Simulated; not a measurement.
# V_C-V_C (0) in a 128-atom cell of C (Fd-3m), part 2 of 2

How does the lattice of C (Fd-3m) respond to V_C-V_C at charge 0, and which states lie at the filling edge? The model is a cell of 128 host atoms with 2 C taken out.

Plane-wave PAW DFT, PBEsol; relaxation and single points of a defect supercell.

So far: Set-up; Relaxing the atoms, PBEsol.

## 3. Single point

Level of this step: plane-wave PAW DFT, PBEsol; single point of a neutral defect supercell on the structure relaxed with PBEsol; PAW set soft_1.

Defect states can disperse in a cell of this size, so the energy is taken again at a 2×2×2 shifted mesh, on the relaxed structure. This run also reports how far each state near the gap is spread.

The sampling is now a 2×2×2 shifted mesh.

Input file q0.point/input.yaml:

```yaml
crystal:
  checkpoint: "../q0.relax.run"
  host: checkpoint
basis:
  ecutwfc: 420
  xc_grid: 2
hamiltonian:
  xc: pbesol
  pseudopotentials: { kind: paw, paw: { folder: soft_1 }, xc_functional: pbe }
kpoints:
  mp_grid: { grid: [2, 2, 2], shift: [0.5, 0.5, 0.5] }
scf:
  occupations: { method: fermi_dirac, width: 0.01 }
  max_iter: 100
output:
  forces: true
  eigenvalues: true
  charged_corrections:
    epsilon: 5.87
    static_epsilon: 5.87
    defect_position: [0.40625, 0.53125, 0.53125]
  eigenstates: { localisation: true }
  populations: true
  band_densities: [{ bands: [v1, v1] }, { bands: [c1, c1] }]
  write_density: true
  write_potential: true
  volumetric_format: npy
checkpoint:
  read: "../q0.relax.run"
  write: "../q0.point.run"
  compress: false
  write_wavefunctions: false
  write_every: 100000
```

Started as:

```
> dft run input.yaml --threads 4 --pin off --max-ram 15073MiB --backend cpu --events-out ev --progress --plain --runs-dir out
```

Numbers of over 12 decimals in the logs are rounded to 6 here.

Output:

```text
[...]
crystal.checkpoint: the structure is that of <dir>, a `relax` run, at its step 14: its result, under pbesol at a charge of 0 e; 126 atoms read, 0 with a starting moment; crystal.structure_sha256 for this input is
[...]
Crystal: 126 atoms, lattice volume = 718.100 Å³
Basis set: ecut = 420 eV, 14163 PW (Γ), exchange–correlation on 144×144×144 points (8 copies of the dense FFT grid, shifted against one another)
Bands: 378, of which v1, the nominal top of the filled ones, is band 252 counted from 1 (251 counted from 0)
Symmetry: 1 space group operations
[...]
k-points: 4 of 8 (time reversal used)
[...]
SCF iter  10: F=-31070.779931 eV  HF=-31070.779931 eV  |F-HF|=2.49e-8  |Δ(HF+E_count)|=   2.85e-8  Δρ=9.57e-7  dr2=2.78e-8  ethr=1.98e-11  ⟨swp⟩=18.0  Hψ=12009  notcnv=0
SCF 1 converged in 10 iterations: F = -31070.779931 eV  dr2 = 2.78e-8
[...]
SCF converged after 10 iterations
Free energy (F): -31070.779931 eV
[...]
Internal energy: -31070.773152 eV  (E = F + TS)
E sigma→0 (E₀):  -31070.776542 eV
Entropy (-TS):   -0.006778 eV (-0.054 meV/atom)
Fermi energy:    14.389896 eV
[...]
--- Forces (eV/Å), atoms counted from 1 ---
  atom   1  C      0.03001077     0.05180620     0.03013497
  atom   2  C     -0.03443123    -0.04361286    -0.01978730
  [... 45 atoms left out ...]
  atom  48  C      0.14504379     0.18403555    -0.08075658
  [... 4 atoms left out ...]
  atom  53  C      0.22236404    -0.30707575     0.36377892
  atom  54  C     -0.08197803     0.18638021    -0.00437272
  [... 4 atoms left out ...]
  atom  59  C      0.16192789    -0.08389467     0.13884535
  atom  60  C     -0.61063539    -0.32745710    -0.14157305
  [... 16 atoms left out ...]
  atom  77  C      0.59669848     0.31063548     0.13202691
  atom  78  C     -0.17155631     0.09062210    -0.14827328
  [... 4 atoms left out ...]
  atom  83  C      0.10112334    -0.17067368    -0.00220846
  atom  84  C     -0.22516743     0.28231204    -0.34558150
  [... 4 atoms left out ...]
  atom  89  C     -0.14702905    -0.18007447     0.08275690
  [... 37 atoms left out ...]
  max |Σ_I F_I| component: 1.84e-5 eV/Å
--- Band table (eV) ---
[...]
[... further k-points left out ...]
--- Löwdin populations: 126 sites ---
  site symbol       q [e]
     0      C      3.9866
     1      C      3.9865
  [... 45 atoms left out ...]
    47      C      3.9749
  [... 4 atoms left out ...]
    52      C      4.0425
    53      C      4.0173
  [... 4 atoms left out ...]
    58      C      3.9744
    59      C      4.0370
  [... 16 atoms left out ...]
    76      C      4.0371
    77      C      3.9743
  [... 4 atoms left out ...]
    82      C      4.0170
    83      C      4.0425
  [... 4 atoms left out ...]
    88      C      3.9749
  [... 37 atoms left out ...]
  spilling = 0.003498 (of n_electrons = 504.000000)
--- Band densities, each state counted as filled ---
  window                                       electrons  max residual (eV)  cut levels
  bands: [v1, v1]                               2.000000             5.6e-9           0
  bands: [c1, c1]                               2.000000             7.2e-5           0
```

The job ended after 1.7 min (4 threads of Arm Neoverse V2, shared host; peak memory 4.9 GiB).

The column dr2 measures how far the density is from self-consistency, as an energy; F and HF (Harris–Foulkes) agree once it is small.

Under PBEsol at a 2×2×2 shifted mesh the largest force component on this structure is 0.61 eV/Å, so it isn't at rest in these settings.

States next to the filling edge at the first k-point, on the run's own zero (eigenstates.tsv). The participation number counts the atoms that a state is spread over, of 126; bands count from 0.

| spin | band | energy (eV) | occupation | participation | largest share on | share |
| --- | --- | --- | --- | --- | --- | --- |
| both | 246 | 11.871 | 2.00 | 88.3 | C54 | 0.03 |
| both | 247 | 12.163 | 2.00 | 82.4 | C84 | 0.04 |
| both | 248 | 12.362 | 2.00 | 34.5 | C83 | 0.08 |
| both | 249 | 12.681 | 2.00 | 111.1 | C60 | 0.01 |
| both | 250 | 12.889 | 2.00 | 122.3 | C84 | 0.02 |
| both | 251 | 14.300 | 2.00 | 10.7 | C53 | 0.19 |
| both | 252 | 14.549 | 0.00 | 12.2 | C83 | 0.16 |
| both | 253 | 15.029 | 0.00 | 10.3 | C53 | 0.20 |
| both | 254 | 15.399 | 0.00 | 10.6 | C54 | 0.16 |
| both | 255 | 17.801 | 0.00 | 108.3 | C19 | 0.01 |
| both | 256 | 17.822 | 0.00 | 113.8 | C43 | 0.01 |

Valence electrons by atom (Löwdin), nearest atoms first, with the excess over far atoms of the same element, which can also hold differences between inequivalent host sites (the log counts sites from 0):

| atom | distance from the centre (Å) | electrons | excess |
| --- | --- | --- | --- |
| C54 | 1.99 | 4.017 | 0.031 |
| C83 | 2.00 | 4.017 | 0.031 |
| C60 | 2.02 | 4.037 | 0.051 |
| C84 | 2.03 | 4.042 | 0.056 |
| C53 | 2.03 | 4.042 | 0.056 |
| C77 | 2.03 | 4.037 | 0.051 |
| C59 | 2.57 | 3.974 | -0.012 |
| C78 | 2.57 | 3.974 | -0.012 |

Electrostatic potential energy in the ac plane at fractional y = 0.531, through the centre, with atoms of C within 0.45 Å of it. With pseudopotentials it is smooth inside the atoms' cores, unlike the true potential.

Ten even steps from '_' (-41 eV) to '@' (18 eV), each cell a mean:
```
__==%%%%%%**..__==%%%%%%**..__--%%%%%%**..__==%%%%%%**..
++++%%@@@@%%##++++%%@@@@%%##++++%%@@@@%%##++++%%@@@@%%##
**++**%%@@@@%%**++**%%@@@@%%**++**%%@@@@%%**==**%%@@@@%%
++....++%%%%%%++....++%%%%%%++....++%%%%%%++....++%%%%%%
**--__::**++==++::__::****++**--__::****++**--__::****++
::++++++**--__::++++==**--__::++++++**--__::++++++**==__
__==##%%%%**....==%%%%%%**..__--%%%%%%**..__==%%%%%%**..
==++%%@@@@@@##**##%%@@@@%%**==++%%@@@@%%##==++%%@@@@%%##
**++**%%@@@@@@@@@@@@@@@@@@@@##++**%%@@@@%%**++**%%@@@@%%
++..__==%%@@@@@@@@@@@@@@@@@@##::..==%%%%%%++..__++%%%%%%
**--__::******%%@@@@@@@@@@@@%%++..::**++++**--__::****++
::++++++**--..==%%@@@@@@@@@@@@@@##****--__::**++++**--__
__==%%%%%%**....++@@@@@@@@@@@@@@@@@@%%**..__==%%%%%%**..
==++%%@@@@%%**++**%%@@@@@@@@@@@@@@@@@@%%##==++%%@@@@%%##
**++**%%@@@@%%**==**%%@@@@@@##**##@@@@@@%%**==**%%@@@@%%
++....++%%%%%%++____==%%%%%%**....++%%%%%%++....++%%%%%%
**--__::****++**--__::**++++**--__..**++++**--__::****++
::++++++**==__::++**++##==__..++====**--__..++++++**--__
__==##%%%%**..__==%%%%%%**::__==##%%%%**::__==%%%%%%**..
==++%%@@@@%%##++++%%@@@@%%##++**%%@@@@%%##++++%%@@@@%%##
**++**%%@@@@%%**++**%%@@@@%%**++**%%@@@@%%**++**%%@@@@%%
++....++%%%%%%++....++%%%%%%++..__++%%%%%%++....++%%%%%%
**--__::****++**--__::**++++**--__::****++**--__::**++++
::++++++**--__::++++++**--__::++++++**--__..++++++**--__
```
Columns run along a (10.1 Å; values clipped at the 3rd and 97th percentile), rows up along c (10.1 Å). Atoms in or near the plane, at fractional coordinates: C at (0.00, 0.00), C at (0.06, 0.06), C at (0.00, 0.25), C at (0.06, 0.31), C at (0.00, 0.50), C at (0.07, 0.56), C at (0.00, 0.75), C at (0.06, 0.81), C at (0.25, 0.00), C at (0.31, 0.06), C at (0.25, 0.25), C at (0.31, 0.32), C at (0.25, 0.50), C at (0.24, 0.76) and more.

Valence density in the ac plane at fractional y = 0.531, through the centre, with atoms of C within 0.45 Å of it. It is the smooth field of the valence electrons, not physical close to the nuclei.

Ten even steps from '_' (0.0 e/Å³) to '@' (1.8 e/Å³), each cell a mean:
```
@@##==::::++%%@@##==::::++%%@@##--::::++%%@@##--::--++%%
%%##--..__..==%%##--..__..==%%##--..__..==%%##--..__..==
**%%++::....::**%%++::__..::**%%**::....::**%%++::....::
**@@%%**--::--**@@%%++--::--**@@%%**--::--**@@%%**--::--
##@@@@@@%%####%%@@@@@@##****##%%@@@@##****##@@@@@@##****
@@%%##**##@@@@@@%%##**##@@@@@@##****##@@@@@@%%****##%%@@
@@##==::--++##%%**--::--++%%@@##==::--++%%@@##--::--++%%
%%##--..__..--==--::..__::++@@%%==..__..==%%##--..__..==
**%%**::______....________::**@@**::....::**@@**::....::
**@@@@**--....____________..==%%@@**--::--++@@%%**--::--
##@@@@@@%%**==::..__________::++##@@%%##**##@@@@@@##****
@@%%**##%%@@%%**::____________..--++##@@@@@@%%****##@@@@
@@##--::--++%%%%++..____________....--++%%@@##--::--++%%
%%##--....::++%%##--________......____::++%%##--..__..==
**%%**::....--##@@**::____..--==--..__..::**@@++::....::
**@@%%**--::--**@@@@**--::--++####++--::--**@@%%**--::--
##@@@@@@##****##%%@@@@%%****##@@@@@@%%****##@@@@@@##****
@@%%****##@@@@@@##****##%%@@@@%%####%%@@@@@@%%****##@@@@
@@##==::::++%%@@##--::::==##@@##==::--++%%@@##--::--++%%
%%##--..__..==%%##--..__..==####--....::==%%##--..__..==
**%%**::....::**%%**::....::**%%++::....::**%%++::....::
**@@%%**--::--**@@%%**--::--**@@%%**--::--**@@%%**--::--
##@@@@@@##****##@@@@@@##****##@@@@@@##****##@@@@@@##****
@@%%****##@@@@@@%%****##@@@@@@%%****##@@@@@@%%****##@@@@
```
Columns run along a (10.1 Å), rows up along c (10.1 Å). Atoms in or near the plane, at fractional coordinates: C at (0.00, 0.00), C at (0.06, 0.06), C at (0.00, 0.25), C at (0.06, 0.31), C at (0.00, 0.50), C at (0.07, 0.56), C at (0.00, 0.75), C at (0.06, 0.81), C at (0.25, 0.00), C at (0.31, 0.06), C at (0.25, 0.25), C at (0.31, 0.32), C at (0.25, 0.50), C at (0.24, 0.76) and more.

## 4. Summary of results

```
charge                                                                 : 0
total moment                                                           : none, the run has no spin polarisation
energy over the lowest state of this charge, uncorrected               : 0.14 eV
energy gained in the first finished relaxation of this state as set up : 7.67 eV, from the randomly displaced start
largest displacement from the ideal sites                              : 0.11 Å
atoms nearest to the centre                                            : C 1.99, C 2.00, C 2.02, C 2.03, C 2.03, C 2.03 Å
states at the filling edge                                             : filled in part
```

What this shows: At charge 0 the cell relaxes by 7.67 eV from its start (a figure that depends in part on that start) in its first finished relaxation; after the last one (PBEsol) atoms stand up to 0.11 Å from the ideal sites. place-levels (PBEsol) holds charge 0 at 2 μB (lowest) and 0 μB (0.14 eV over the lowest), and puts (+1/0) at 0.68 eV and (0/−1) at 1.83 eV above the valence top, with a gap of 4.02 eV. Another run of this charge, with another spin or start, lies 0.14 eV lower under PBEsol at a 2×2×2 shifted mesh, a margin that sampling or further relaxation can turn. The energy fell by 7.671 eV from the randomly displaced start; against the sites as typed, C60 ends farthest off, by 0.11 Å, once the mean shift is taken out. Under PBEsol at a 2×2×2 shifted mesh, some levels at the filling edge are filled in part, under a smearing of 0.01 eV. What this leaves open: PBEsol makes the gap too small and tends to spread out bound carriers; force components of up to 0.61 eV/Å remain in a run at the final settings.

[Logs are printed without paths, hosts, clocks, repeated set-up lines and the standing remarks that a program may print on its own settings, such as how far it seeks lower states.]

[Hosts, paths, dates, database ids (printed as entryN), source tags and the programs' standing remarks are cut or masked in the printed files.]

[A defect's name tells the site on which it was built; relaxed atoms can leave that site.]

[For some hosts the program warned that the k-mesh of the response run may be too coarse for force constants and the static dielectric constant; such warnings are not shown here.]
